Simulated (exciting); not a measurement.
K2TiF6, space group P-3m1, Ti K edge of atom 1, with 6 F at 1.92 Å (octahedral, site symmetry -3m); the tensor is averaged over the atoms equivalent by symmetry. Method: exciting, all-electron LAPW+lo, LDA, exchange and screened direct term (singlet BSE), 2×2×3 shifted k points, 59 conduction bands, |G+q| up to 3 bohr⁻¹, full RPA screening with nempty = 94, Lorentzian half width 0.47 eV.

```
Ti K F
1.0
     5.71500    0.00000    0.00000
    -2.85750    4.94934    0.00000
     0.00000    0.00000    4.65600
Ti K F
1 2 6
Direct
  0.00000 0.00000 0.00000
  0.66667 0.33333 0.30000
  0.33333 0.66667 0.70000
  0.84400 0.68800 0.75600
  0.31200 0.15600 0.75600
  0.84400 0.15600 0.75600
  0.68800 0.84400 0.24400
  0.15600 0.31200 0.24400
  0.15600 0.84400 0.24400
```

Energy from the Kohn–Sham onset, core level to the lowest empty state found on the meshes used; scaled to the maximum of the polarisation mean:

```
E (eV)  curve 1  curve 2
   1.0     0.02     0.02
   1.5     0.03     0.02
   2.0     0.04     0.02
   2.5     0.08     0.04
   3.0     0.13     0.05
   3.5     0.16     0.07
   4.0     0.21     0.12
   4.5     0.24     0.19
   5.0     0.17     0.18
   5.5     0.14     0.18
   6.0     0.17     0.16
   6.5     0.19     0.15
   7.0     0.19     0.15
   7.5     0.18     0.20
   8.0     0.16     0.31
   8.5     0.20     0.34
   9.0     0.25     0.33
   9.5     0.31     0.29
  10.0     0.46     0.25
  10.5     0.67     0.29
  11.0     1.07     0.38
  11.5     1.14     0.50
  12.0     1.22     0.52
  12.5     0.81     0.69
  13.0     0.53     0.83
  13.5     0.34     0.78
  14.0     0.25     0.81
  14.5     0.23     1.12
  15.0     0.25     1.11
  15.5     0.28     0.78
  16.0     0.30     0.55
  16.5     0.32     0.40
  17.0     0.38     0.34
  17.5     0.39     0.28
  18.0     0.46     0.19
  18.5     0.69     0.17
  19.0     0.70     0.23
  19.5     0.54     0.33
  20.0     0.48     0.37
  20.5     0.48     0.43
  21.0     0.47     0.54
  21.5     0.48     0.41
  22.0     0.51     0.47
  22.5     0.43     0.62
  23.0     0.35     0.40
  23.5     0.32     0.22
  24.0     0.35     0.16
```

Question: The curves are the diagonal elements of Im ε for ε ∥ c and ⊥ c. Which is which?

Curve 1: ε ⊥ c, maxima 11.9 eV (1.24), 18.8 eV (0.76) and 22.0 eV (0.51); 3 lower ones aren't listed. Curve 2: ε ∥ c, maxima 13.2 eV (0.84), 14.8 eV (1.20) and 22.5 eV (0.63); 3 lower ones aren't listed. A K edge probes the empty p states along ε, which follow the bonds' lengths and directions.

Measured cost of this study's runs, whether or not they are used above (exciting, LDA, LAPW, K2TiF6, 9 atoms), all on 4 MPI ranks of Intel Xeon at 2.70GHz, shared host:

| run | k-mesh | empty bands | runs | wall time |
| --- | --- | --- | --- | --- |
| SCF | 3×3×4 | – | 2 | 3 to 3.1 min each |
| core-level BSE | 2×2×3 | 59 | 1 | 20 min |

Each time is that of one step. Some steps read the files of earlier runs, which need not all be listed here.

[Banner, clock and machine lines of the logs are left out without a mark of their own.]

[Logs are printed without paths, hosts, clocks, repeated set-up lines and the standing remarks that a program may print on its own settings, such as how far it seeks lower states.]

[Hosts, paths, dates, database ids (printed as entryN), source tags and the programs' standing remarks are cut or masked in the printed files.]
